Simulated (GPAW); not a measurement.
# Local fields in the dielectric function of NaF (Villiaumite), part 2 of 2

Aim: the dielectric function of NaF (Villiaumite), with and without local fields.

GPAW 26.7.0; PBE and many-body steps on it, plane waves.

So far. Step 3 (RPA response): The static value is 1.77. Step 4 (ALDA response): The static value is 1.82.

The database entry behind the starting cell differs from later determinations by our own check (0.1 to 0.3 % short, probably kX units), so it need not match the best structure at ambient conditions.

## Step 5: RPA response, local-field cutoff (12×12×12 mesh, 32 bands, screening to 100 eV, broadening 0.2 eV)

This step: linear response, RPA, on PBE, plane waves, PAW.

File run.py:

```python
import json
import numpy as np
from gpaw.mpi import world
from gpaw.response.df import DielectricFunction

df = DielectricFunction('full.gpw',
    ecut=100,
    nbands=32,
    eta=0.2,
    frequencies={'type': 'nonlinear', 'domega0': 0.05, 'omega2': 10.0},
    intraband=False,
    txt='df.txt')
res = {'optical': {}, 'eels': []}
for d in 'x':
    y0, y = df.get_dielectric_function(direction=d, xc='RPA', filename=None)
    res['optical'][d] = [y0.real, y0.imag, y.real, y.imag]
res['w'] = df.get_frequencies()
for q_c in [[0.5, 0, 0]]:
    res['eels'].append(df.get_eels_spectrum(q_c=q_c, xc='RPA', filename=None))

if world.rank == 0:
    with open('result.json', 'w') as f:
        json.dump(res, f, default=lambda x: x.tolist())
```

Started as:

```sh
> mpirun -n 4 gpaw python run.py
```

Numbers of over 12 decimals in the logs are rounded to 6 here.

Log:

```text
Using integrator: PointIntegrator
NonLinearFrequencyDescriptor(from 0.000 to 82.956 eV, 375 points)
Nonperiodic BCs:  [False False False]
Using integrator: PointIntegrator
NonLinearFrequencyDescriptor(from 0.000 to 82.956 eV, 375 points)
Nonperiodic BCs:  [False False False]

Calculating chi0 body with:
    Ground state adapter containing:
    Number of spins: 1
    Number of kpoints: 1728
    Number of irreducible kpoints: 72
    Number of completely occupied states: 7
    Number of partially occupied states: 7
    Occupied states memory: 0.8544921875 M / cpu

    Linear response parametrization:
    q_c: [0.0, 0.0, 0.0]
    Number of frequency points: 375
    Planewave cutoff: 100.0
    Number of bands: 32
    Number of planewaves: 59
    Broadening (eta): 0.2
    comm.size: 4
    kncomm.size: 4
    blockcomm.size: 1

    Memory estimate of potentially large arrays:
        chi0_wGG: 19.918442 M / cpu
Integrating chi0 body.

Symmetries of q_c:
    Direct symmetries (Uq -> q): 48
    Indirect symmetries (TUq -> q): 0
In total 48 allowed symmetries.

  [... matrices ...]
72 groups of equivalent kpoints. 95.833333% reduction.

Integral kind: spectral function

Calculating chi0 optical extensions with:
    Ground state adapter containing:
    Number of spins: 1
    Number of kpoints: 1728
    Number of irreducible kpoints: 72
    Number of completely occupied states: 7
    Number of partially occupied states: 7
    Occupied states memory: 0.8544921875 M / cpu

    Linear response parametrization:
    Number of frequency points: 375
    Planewave cutoff: 100.0
    Number of bands: 32
    Number of planewaves: 59
    Broadening (eta): 0.2
Integrating chi0 head and wings.

Symmetries of q_c:
    Direct symmetries (Uq -> q): 48
    Indirect symmetries (TUq -> q): 0
In total 48 allowed symmetries.

  [... matrices ...]
72 groups of equivalent kpoints. 95.833333% reduction.

Integral kind: spectral function wings

Calculating chi0 body with:
    Ground state adapter containing:
    Number of spins: 1
    Number of kpoints: 1728
    Number of irreducible kpoints: 72
    Number of completely occupied states: 7
    Number of partially occupied states: 7
    Occupied states memory: 0.8544921875 M / cpu

    Linear response parametrization:
    q_c: [0.5, 0.0, 0.0]
    Number of frequency points: 375
    Planewave cutoff: 100.0
    Number of bands: 32
    Number of planewaves: 52
    Broadening (eta): 0.2
    comm.size: 4
    kncomm.size: 4
    blockcomm.size: 1

    Memory estimate of potentially large arrays:
        chi0_wGG: 15.472412109375 M / cpu
Integrating chi0 body.

Symmetries of q_c:
    Direct symmetries (Uq -> q): 12
    Indirect symmetries (TUq -> q): 0
In total 12 allowed symmetries.

  [... matrices ...]
189 groups of equivalent kpoints. 89.0625% reduction.

Integral kind: spectral function
```

The job ended after 9.5 s (4 MPI ranks of Intel Xeon 6975P-C (Granite Rapids), shared host; peak memory 1 GiB; 37 s of CPU time).

Numbers from this step:

```yaml
eps_at_zero_frequency: 1.769
the_same_without_local_fields: 1.847
```

The static value is 1.77.

The ε₂ has structure finer than the step of the table below, so its rows give means over 2 eV, whole bins alone (the curve runs from 0 to 39.8 eV). Peaks (eV: height): xx, no local fields 11.2: 1.08, 14.0: 1.82, 19.8: 1.12, 29.6: 0.514; xx, local fields 11.2: 1.02, 14.0: 1.46, 20.6: 0.982, 32.2: 0.439.

RPA, broadening 0.2 eV. Table of ε₂ by photon energy; means over each step:

```
photon energy (eV)  xx, no local fields  xx, local fields
                 2              0.00471           0.00425
                 4               0.0136            0.0123
                 6                0.136             0.124
                 8                0.608             0.557
                10                0.814             0.750
                12                0.891             0.829
                14                 1.27              1.06
                16                0.844             0.723
                18                0.741             0.595
                20                 1.00             0.848
                22                0.500             0.483
                24                0.411             0.386
                26                0.307             0.293
                28                0.323             0.275
                30                0.460             0.411
                32                0.444             0.402
                34                0.429             0.393
                36                0.275             0.319
                38                0.281             0.303
```

## Step 6: RPA response, fewer bands (12×12×12 mesh, 12 bands, screening to 50 eV, broadening 0.2 eV)

Changes to run.py since step 5:

```diff
@@ -6,4 +6,4 @@
 df = DielectricFunction('full.gpw',
-    ecut=100,
-    nbands=32,
+    ecut=50,
+    nbands=12,
     eta=0.2,
@@ -17,3 +17,3 @@
 res['w'] = df.get_frequencies()
-for q_c in [[0.5, 0, 0]]:
+for q_c in []:
     res['eels'].append(df.get_eels_spectrum(q_c=q_c, xc='RPA', filename=None))
```

Started as:

```sh
> mpirun -n 4 gpaw python run.py
```

Log:

```text
Using integrator: PointIntegrator
NonLinearFrequencyDescriptor(from 0.000 to 43.692 eV, 312 points)
Nonperiodic BCs:  [False False False]
Using integrator: PointIntegrator
NonLinearFrequencyDescriptor(from 0.000 to 43.692 eV, 312 points)
Nonperiodic BCs:  [False False False]

Calculating chi0 body with:
    Ground state adapter containing:
    Number of spins: 1
    Number of kpoints: 1728
    Number of irreducible kpoints: 72
    Number of completely occupied states: 7
    Number of partially occupied states: 7
    Occupied states memory: 0.8544921875 M / cpu

[...]
Number of spins: 1
    Number of kpoints: 1728
    Number of irreducible kpoints: 72
    Number of completely occupied states: 7
    Number of partially occupied states: 7
    Occupied states memory: 0.8544921875 M / cpu

    Linear response parametrization:
    Number of frequency points: 312
    Planewave cutoff: 50.0
    Number of bands: 12
    Number of planewaves: 15
    Broadening (eta): 0.2
Integrating chi0 head and wings.

Symmetries of q_c:
    Direct symmetries (Uq -> q): 48
    Indirect symmetries (TUq -> q): 0
In total 48 allowed symmetries.

  [... matrices ...]
72 groups of equivalent kpoints. 95.833333% reduction.

Integral kind: spectral function wings
```

The job ended after 6.1 s (4 MPI ranks; peak memory 0.58 GiB; 23 s of CPU time).

Numbers from this step:

```yaml
eps_at_zero_frequency: 1.665
the_same_without_local_fields: 1.691
```

## Step 7: RPA response, scissors (12×12×12 mesh, 32 bands, screening to 50 eV, broadening 0.2 eV)

Changes to run.py since step 6:

```diff
@@ -7,3 +7,3 @@
     ecut=50,
-    nbands=12,
+    nbands=32,
     eta=0.2,
@@ -11,2 +11,3 @@
     intraband=False,
+    eshift=0.5,
     txt='df.txt')
```

Started as:

```sh
> mpirun -n 4 gpaw python run.py
```

Log:

```text
Using integrator: PointIntegrator
NonLinearFrequencyDescriptor(from 0.000 to 82.956 eV, 375 points)
Nonperiodic BCs:  [False False False]
Using integrator: PointIntegrator
NonLinearFrequencyDescriptor(from 0.000 to 82.956 eV, 375 points)
Nonperiodic BCs:  [False False False]

Calculating chi0 body with:
    Ground state adapter containing:
    Number of spins: 1
    Number of kpoints: 1728
    Number of irreducible kpoints: 72
    Number of completely occupied states: 7
    Number of partially occupied states: 7
    Occupied states memory: 0.8544921875 M / cpu

[...]
Number of spins: 1
    Number of kpoints: 1728
    Number of irreducible kpoints: 72
    Number of completely occupied states: 7
    Number of partially occupied states: 7
    Occupied states memory: 0.8544921875 M / cpu

    Linear response parametrization:
    Number of frequency points: 375
    Planewave cutoff: 50.0
    Number of bands: 32
    Number of planewaves: 15
    Broadening (eta): 0.2
Integrating chi0 head and wings.

Symmetries of q_c:
    Direct symmetries (Uq -> q): 48
    Indirect symmetries (TUq -> q): 0
In total 48 allowed symmetries.

  [... matrices ...]
72 groups of equivalent kpoints. 95.833333% reduction.

Integral kind: spectral function wings
```

Run time: 6.9 s. Hardware: 4 MPI ranks; peak memory 0.91 GiB.

Numbers from this step:

```
ε at zero frequency           : 1.748
the same without local fields : 1.819
```

The static value is 1.75.

The ε₂ has structure finer than the step of the table below, so its rows give means over 1 eV, whole bins alone (the curve runs from 0 to 39.8 eV). Peaks (eV: height): xx, no local fields 11.6: 1.11, 14.4: 1.78, 20.4: 1.13, 30.0: 0.511; xx, local fields 11.6: 1.00, 14.6: 1.46, 21.0: 0.982, 30.4: 0.441.

RPA, broadening 0.2 eV. The ε₂ by photon energy; means over each step:

```
photon energy (eV)  xx, no local fields  xx, local fields
                 1              0.00186           0.00171
                 2              0.00394           0.00363
                 3              0.00659           0.00610
                 4               0.0105           0.00975
                 5               0.0175            0.0165
                 6               0.0384            0.0366
                 7                0.236             0.231
                 8                0.545             0.531
                 9                0.670             0.644
                10                0.751             0.708
                11                0.877             0.803
                12                0.982             0.877
                13                0.799             0.680
                14                 1.20             0.918
                15                 1.35              1.18
                16                0.872             0.766
                17                0.820             0.689
                18                0.731             0.609
                19                0.750             0.598
                20                 1.01             0.796
                21                0.985             0.913
                22                0.540             0.542
                23                0.463             0.441
                24                0.428             0.399
                25                0.396             0.392
                26                0.312             0.309
                27                0.301             0.282
                28                0.300             0.265
                29                0.350             0.291
                30                0.483             0.400
                31                0.434             0.425
                32                0.413             0.388
                33                0.476             0.412
                34                0.452             0.398
                35                0.407             0.412
                36                0.298             0.356
                37                0.255             0.303
                38                0.259             0.287
                39                0.304             0.335
```

## Step 8: RPA response, unknown integration mode (12×12×12 mesh, 32 bands, screening to 30 eV, broadening 0.2 eV)

Changes to run.py since step 7:

```diff
@@ -6,3 +6,3 @@
 df = DielectricFunction('full.gpw',
-    ecut=50,
+    ecut=30,
     nbands=32,
@@ -11,3 +11,3 @@
     intraband=False,
-    eshift=0.5,
+    integrationmode='gaussian',
     txt='df.txt')
```

Started as:

```sh
> mpirun -n 4 gpaw python run.py
```

Log:

```text

--- the script ended with ---
ValueError: Integration mode "gaussian" not implemented.
```

The job ended after 14 s (4 MPI ranks; peak memory 0.58 GiB).

The run stopped with an error after 14 s.

The program's words: ValueError: Integration mode "gaussian" not implemented.

The fault put into this input: unknown integration mode.

## Step 9: The runs together

Times are wall times on 4 MPI ranks of Intel Xeon 6975P-C (Granite Rapids), shared host, good to a factor of about two.

| run | ε(0) | without local fields | time |
| --- | --- | --- | --- |
| RPA response | 1.77 | 1.85 | 20 s |
| ALDA response | 1.82 | 1.85 | 9.1 s |
| RPA response, local-field cutoff (12×12×12 mesh, 32 bands, screening to 100 eV, broadening 0.2 eV) | 1.77 | 1.85 | 9.5 s |
| RPA response, fewer bands (12×12×12 mesh, 12 bands, screening to 50 eV, broadening 0.2 eV) | 1.66 | 1.69 | 6.1 s |
| RPA response, scissors (12×12×12 mesh, 32 bands, screening to 50 eV, broadening 0.2 eV) | 1.75 | 1.82 | 6.9 s |

## Step 10: Results

```yaml
rpa_response: ε(0) 1.77
alda_response: ε(0) 1.82
rpa_response_local_field_cutoff_12x12x12_mesh_32_bands_screening_to_100_ev_broadening_0p2_ev: ε(0) 1.77
rpa_response_fewer_bands_12x12x12_mesh_12_bands_screening_to_50_ev_broadening_0p2_ev: ε(0) 1.66
rpa_response_scissors_12x12x12_mesh_32_bands_screening_to_50_ev_broadening_0p2_ev: ε(0) 1.75
```

What this shows: In the optical limit the electronic ε(0) is 1.77, against 1.85 without local fields. ALDA response: ε(0) = 1.82. RPA response, local-field cutoff (12×12×12 mesh, 32 bands, screening to 100 eV, broadening 0.2 eV): ε(0) = 1.77. RPA response, fewer bands (12×12×12 mesh, 12 bands, screening to 50 eV, broadening 0.2 eV): ε(0) = 1.66. RPA response, scissors (12×12×12 mesh, 32 bands, screening to 50 eV, broadening 0.2 eV): ε(0) = 1.75. ε(0) converges slowly with a Γ-centred mesh, and this one is not shown settled. Unless a shift is named, the levels are those of the density functional, and only a kernel with a long-range part can bind an exciton.

[Paths, hosts, dates, memory and timing lines, banners, echoed tables and standing remarks are left out of the program output.]

[Logs are printed without paths, hosts, clocks, repeated set-up lines and the standing remarks that a program may print on its own settings, such as how far it seeks lower states.]

[Runs of the session that timed out or met a known fault of the program may be left out.]

[Hosts, paths, dates, database ids (printed as entryN), source tags and the programs' standing remarks are cut or masked in the printed files.]
